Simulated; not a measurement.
# AlN (F-43m): Zr_Al, q = −1, part 2 of 2

Wanted: the geometry of Zr_Al at charge −1 in AlN (F-43m), and the states that it brings. We take a cell of 54 host atoms with 1 Al taken out and 1 Zr put in.

Plane-wave PAW DFT, r2SCAN; relaxation and single points of a defect supercell at fixed charge in a uniform background.

So far: The starting structure; Relaxation, r2SCAN.

**3. Single point on the relaxed structure**

Level of this step: plane-wave PAW DFT, r2SCAN; single point of a charged defect supercell on the structure relaxed with r2SCAN; PAW set soft_1.

Defect states can disperse in a cell of this size, so the energy is taken again at a 2×2×2 shifted mesh, on the relaxed structure. This run also reports how far each state near the gap is spread, and the spin density at the nuclei.

The sampling is now a 2×2×2 shifted mesh.

Input file qm1_M2.point/input.yaml:

```yaml
crystal:
  checkpoint: "../qm1_M2.relax.run"
  host: checkpoint
total_charge: -1
basis:
  ecutwfc: 500
  xc_grid: 2
hamiltonian:
  xc: r2scan
  pseudopotentials: { kind: paw, paw: { folder: soft_1 } }
kpoints:
  mp_grid: { grid: [2, 2, 2], shift: [0.5, 0.5, 0.5] }
magnetization:
  spin_polarized: true
  initial_magnetization: 2
  spin_locking: { lock_magnetization: hard }
scf:
  occupations: { method: fermi_dirac, width: 0.01 }
  max_iter: 80
output:
  forces: true
  eigenvalues: true
  charged_corrections:
    epsilon: 4.64
    static_epsilon: 8.51
    defect_position: [0.333333, 0.666667, 0.666667]
  eigenstates: { localisation: true }
  populations: true
  efg: {}
checkpoint:
  read: "../qm1_M2.relax.run"
  write: "../qm1_M2.point.run"
  compress: false
  write_wavefunctions: false
  write_every: 100000
```

On the command line:

```bash
> dft run input.yaml --threads 4 --pin off --max-ram 7536MiB --backend cpu --events-out ev --progress --plain --runs-dir out
```

Numbers of over 12 decimals in the logs are rounded to 6 here.

Log:

```text
[...]
crystal.checkpoint: the structure is that of <dir>, a `relax` run, at its step 7: its result, under r2scan at a charge of -1 e; 54 atoms read, 0 with a starting moment; crystal.structure_sha256 for this input is
Zr: output.efg is read without spin–orbit coupling, which moves field gradients at and beside such atoms by some per cent and up to a factor of two; PAW files take it under magnetization.noncollinear and magnetization.spin_orbit
[...]
Crystal: 54 atoms, lattice volume = 563.102 Å³
Basis set: ecut = 500 eV, 14331 PW (Γ), exchange–correlation on 144×144×144 points (8 copies of the dense FFT grid, shifted against one another)
Bands: 168, of which v1, the nominal top of the filled ones, is band 113 counted from 1 (112 counted from 0)
Symmetry: 1 space group operations
[...]
k-points: 4 of 8 (time reversal used)
[...]
Stability of the state it starts from, as read at its close in the collinear treatment: not read, because the mixer in use, unlike msr1, does not test its closes by its own steps (another_mixer); its run was given moments
Starting moments: Σ|m| = 2 μB on 54 of 54 sites; this step starts from the density that it was given
[...]
SCF iter  11: F=-28708.426214 eV  HF=-28708.426214 eV  |F-HF|=3.97e-10  |Δ(HF+E_count)|=   3.02e-9  Δρ=6.46e-7 (↑6.46e-7 ↓6.43e-7)  dr2=7.11e-9  dr2_τ=8.36e-11  dr2_m=1.24e-10  M=2.000 μB ∫|m|=2.085 μB  ethr=1.05e-11  ⟨swp⟩=2.6  Hψ=2737  notcnv=0
SCF 1 converged in 11 iterations: F = -28708.426214 eV  dr2 = 7.11e-9
[...]
this state was not tested for a lower state beside it, because the mixer in use, unlike msr1, does not test its closes by its own steps (another_mixer; see scf.mixing.algorithm and scf.lower_state_search)
SCF converged after 11 iterations
Magnetization: 2.0000 μB (114.0000 up, 112.0000 down)
Absolute magnetization: 2.0883 μB (∫|ρ↑−ρ↓|, with the PAW one-centre terms)
[...]
Per-site moments (μB) at R_I (Å): [(0.00146109, 0.769956), (0.00182987, 0.779082), (0.00144149, 0.772178), [... 51 left out ...]
Free energy (F): -28708.426214 eV
[...]
Internal energy: -28708.426214 eV  (E = F + TS)
E sigma→0 (E₀):  -28708.426214 eV
Fermi energy:    11.079084 (↑ 11.252379, ↓ 9.182278) eV
[...]
--- Forces (eV/Å), atoms counted from 1 ---
  atom   1  Al     0.04993917     0.07704101     0.00208201
  atom   2  N     -0.04621414    -0.04136387    -0.03263478
  [... 2 atoms left out ...]
  atom   5  Al     0.09492638    -0.04372758    -0.04187679
  [... 12 atoms left out ...]
  atom  18  N     -0.07185215    -0.01058889     0.02294636
  [... 4 atoms left out ...]
  atom  23  Al     0.09583486     0.06790977     0.10832289
  [... 6 atoms left out ...]
  atom  30  N      0.00140545    -0.07287831     0.02857104
  [... 3 atoms left out ...]
  atom  34  N     -0.00398067    -0.00769026    -0.06610549
  atom  35  Zr     0.00261119     0.01695852    -0.16901552
  atom  36  N     -0.03751311    -0.03845926     0.09466890
  [... 10 atoms left out ...]
  atom  47  Al    -0.05766358     0.10550135    -0.04899078
  [... 3 atoms left out ...]
  atom  51  Al    -0.06623991    -0.05773577     0.13238910
  [... 1 atom left out ...]
  atom  53  Al     0.06791665     0.10048238     0.11442942
  [... 1 atom left out ...]
  max |Σ_I F_I| component: 5.04e-3 eV/Å
--- PAW observables at the nuclei: V_zz in 10²¹ V/m², potentials from the cell's mean, atoms counted from 1 ---
  [... 8 lines on atoms farther from the defect left out ...]
  atom   5  Al V_zz =    -0.376210   η = 0.1986   by run symmetry: allowed
            electrostatic potential = -1231.267547 V   contact ρ = 10107.848463 e/Å³   contact ρ_s (e/Å³): all electrons -0.037572, valence -0.038162
  [... 24 lines on atoms farther from the defect left out ...]
  atom  18  N  V_zz =    -2.003425   η = 0.2560   by run symmetry: allowed
[...]
atom  23  Al V_zz =    -0.439547   η = 0.8288   by run symmetry: allowed
[...]
atom  30  N  V_zz =    -1.993942   η = 0.2601   by run symmetry: allowed
[...]
atom  34  N  V_zz =    -2.548166   η = 0.1205   by run symmetry: allowed
[...]
atom  35  Zr V_zz =    +5.559143   η = 0.4428   by run symmetry: allowed
[...]
atom  36  N  V_zz =    -2.514274   η = 0.1069   by run symmetry: allowed
[...]
atom  47  Al V_zz =    -0.379977   η = 0.1525   by run symmetry: allowed
[...]
atom  51  Al V_zz =    -0.496836   η = 0.5507   by run symmetry: allowed
[...]
atom  53  Al V_zz =    -0.438380   η = 0.8238   by run symmetry: allowed
[...]
--- Charged-cell corrections in eV (Makov–Payne, q = -1.000 e, ε = 4.640 of the electrons, 8.510 with the ions) ---
[...]
E_corr1          = +0.542727  (monopole, q²α_M/2εL)
  F Makov-Payne    = n/a  (the rows are of the electrons' constant alone; dft place-levels tells what screens the charge)
[...]
--- Band table (eV; the first three rows and the last of 8) ---
[...]
[... further k-points left out ...]
--- Löwdin populations: 54 sites ---
  site symbol       q [e]    m [muB]
     0     Al      1.8995     0.0118
     1      N      6.0542     0.0029
  [... 2 atoms left out ...]
     4     Al      1.9681     0.0854
  [... 12 atoms left out ...]
    17      N      6.0090     0.0615
  [... 4 atoms left out ...]
    22     Al      1.9658     0.0959
  [... 6 atoms left out ...]
    29      N      6.0094     0.0617
  [... 3 atoms left out ...]
    33      N      5.9558     0.0098
    34     Zr     10.9125     0.5778
    35      N      5.9557     0.0106
  [... 10 atoms left out ...]
    46     Al      1.9684     0.0858
  [... 3 atoms left out ...]
    50     Al      1.9634     0.0924
  [... 1 atom left out ...]
    52     Al      1.9659     0.0959
  [... 1 atom left out ...]
  spilling = 0.008459 (of n_electrons = 226.000000)
```

It took 1.8 min on 4 threads of Arm Neoverse V2, shared host; peak memory 3 GiB; 6.5 min of CPU time.

Reading the cycles: dr2 is the Hartree energy of the density residual (eV), the measure of convergence; HF is the Harris–Foulkes estimate of the energy, which meets the free energy F at convergence.

Under r2SCAN at a 2×2×2 shifted mesh the largest force component on this structure is 0.17 eV/Å, so it isn't at rest in these settings.

From eigenstates.tsv, first k-point; energies on the run's zero. The participation number counts the atoms that a state is spread over, of 54; bands count from 0.

```csv
spin,band,energy (eV),occupation,participation,largest share on,share
down,106,6.721,1.00,26.2,N50,0.08
down,107,6.805,1.00,17.0,N36,0.17
down,108,6.863,1.00,28.6,N30,0.07
down,109,6.938,1.00,28.2,N36,0.08
down,110,7.019,1.00,16.0,N42,0.16
down,111,7.055,1.00,18.6,N34,0.12
down,112,11.796,0.00,16.4,Zr35,0.21
down,113,11.967,0.00,20.0,Zr35,0.18
down,114,12.028,0.00,21.0,Zr35,0.18
down,115,12.310,0.00,51.4,Zr35,0.03
down,116,12.492,0.00,14.1,Zr35,0.24
up,108,6.816,1.00,26.6,N42,0.09
up,109,6.905,1.00,26.7,N36,0.09
up,110,6.968,1.00,21.9,N42,0.12
up,111,7.009,1.00,20.9,N34,0.10
up,112,10.549,1.00,13.1,Zr35,0.22
up,113,10.850,1.00,13.3,Zr35,0.22
up,114,11.821,0.00,16.1,Zr35,0.21
up,115,12.080,0.00,18.2,Zr35,0.20
up,116,12.155,0.00,6.2,Zr35,0.38
up,117,12.345,0.00,26.6,Zr35,0.15
up,118,12.531,0.00,28.9,Zr35,0.13
```

Under r2SCAN at the first k-point of a 2×2×2 shifted mesh, the highest filled state is spin up, spread over 13 of 54 atoms, and the lowest empty one, 0.95 eV above it, is spin down, spread over 16 of 54 atoms.

Valence electrons by atom (Löwdin), nearest atoms first, with the excess over far atoms of the same element, which can also hold differences between inequivalent host sites (the log counts sites from 0):

```csv
atom,distance from the centre (Å),electrons,excess
Zr35,0.13,10.913,-
N30,2.06,6.009,-0.049
N18,2.06,6.009,-0.049
N36,2.11,5.956,-0.103
N34,2.12,5.956,-0.102
Al47,3.05,1.968,0.068
Al5,3.05,1.968,0.068
Al53,3.07,1.966,0.065
```

The largest moments in the atoms' spheres: Zr35 0.19, N30 0.04, N18 0.04, N4 0.03, N46 0.03, N48 0.03 μB.

Contact couplings A = (2/3) μ0 ge μB gN μN ρs / (2S h), for each element's most abundant magnetic isotope:

```csv
atom,isotope,distance from the centre (Å),contact spin density (e/Å³),A (MHz)
Zr35,91Zr,0.13,1.59,-49.2
N22,14N,3.67,0.399,9.6
N52,14N,3.67,0.398,9.5
N4,14N,3.66,0.355,8.5
N46,14N,3.66,0.355,8.5
N48,14N,3.66,0.346,8.3
N6,14N,3.66,0.346,8.3
Al9,27Al,5.35,0.0666,5.8
N30,14N,2.06,0.236,5.7
N18,14N,2.06,0.234,5.6
```

From the caveats of place-levels on the r2SCAN run of this state at a 2×2×2 shifted mesh, each cut to its opening words:

- charge −1 (2 μB): it parts from the run at its places by a charge that spreads by about 1.7 Å along one vector (1.3 Å or more is wide), by its potential at epsilon 4.64, taken [...]
- charge −1 (2 μB): a band-filling correction moves a carrier to the host's band edge, which changes its energy by -0.058 eV
- charge −1 (2 μB): its alignment with the host at atomic sites is doubtful: the mean over the far sites moves by +0.1844 eV from their farther parts to their nearer, more than [...]
- charge −1 (2 μB): flagged: stability check not made

**4. What came out**

```json
{
 "charge": "−1",
 "total moment": "2.00 μB, locked in the input",
 "energy gained in the first finished relaxation of this state as set up": "3.68 eV, from the randomly displaced start",
 "largest displacement from the ideal sites": "0.22 Å",
 "neighbours of Zr35": "N 2.04, N 2.04, N 2.15, N 2.15, Al 2.98, Al 2.98, Al 2.98, Al 2.99 Å",
 "move of Zr35 off its site": "0.14 Å",
 "highest filled state at the first k-point": "spin up, spread over 13 of 54 atoms",
 "lowest empty state at the first k-point": "0.95 eV above it, spin down, spread over 16 of 54 atoms"
}
```

What this shows: At charge −1 the cell relaxes by 3.68 eV from its start (a figure that depends in part on that start) in its first finished relaxation; after the last one (r2SCAN) atoms stand up to 0.22 Å from the ideal sites; at the first k-point the highest filled state is spread over 13 of 54 atoms and the lowest empty one lies 0.95 eV above it. place-levels (r2SCAN) holds charge −1 at 2 μB (lowest) and 0 μB (0.14 eV over the lowest), and puts (0/−1) at 4.34 eV (with band filling) above the valence top, with a gap of 3.92 eV. The energy fell by 3.684 eV from the randomly displaced start; against the sites as typed, N34 ends farthest off, by 0.22 Å. Against a neutral run at the same places, place-levels reads the difference in charge as wide (1.65 Å where it is widest against the cell, wide from 1.31 Å); the carrier so read can be that of either run. Under r2SCAN at a 2×2×2 shifted mesh, the place-levels run that reads this state adds a band-filling term of -0.06 eV, which it does where it finds carriers beyond a band edge of the host. What this leaves open: r2SCAN makes the gap too small and tends to spread out bound carriers; force components of up to 0.17 eV/Å remain in a run at the final settings.

[Logs are printed without paths, hosts, clocks, repeated set-up lines and the standing remarks that a program may print on its own settings, such as how far it seeks lower states.]

[Hosts, paths, dates, database ids (printed as entryN), source tags and the programs' standing remarks are cut or masked in the printed files.]

[A defect's name tells the site on which it was built; relaxed atoms can leave that site.]

[For some hosts the program warned that the k-mesh of the response run may be too coarse for force constants and the static dielectric constant; such warnings are not shown here.]
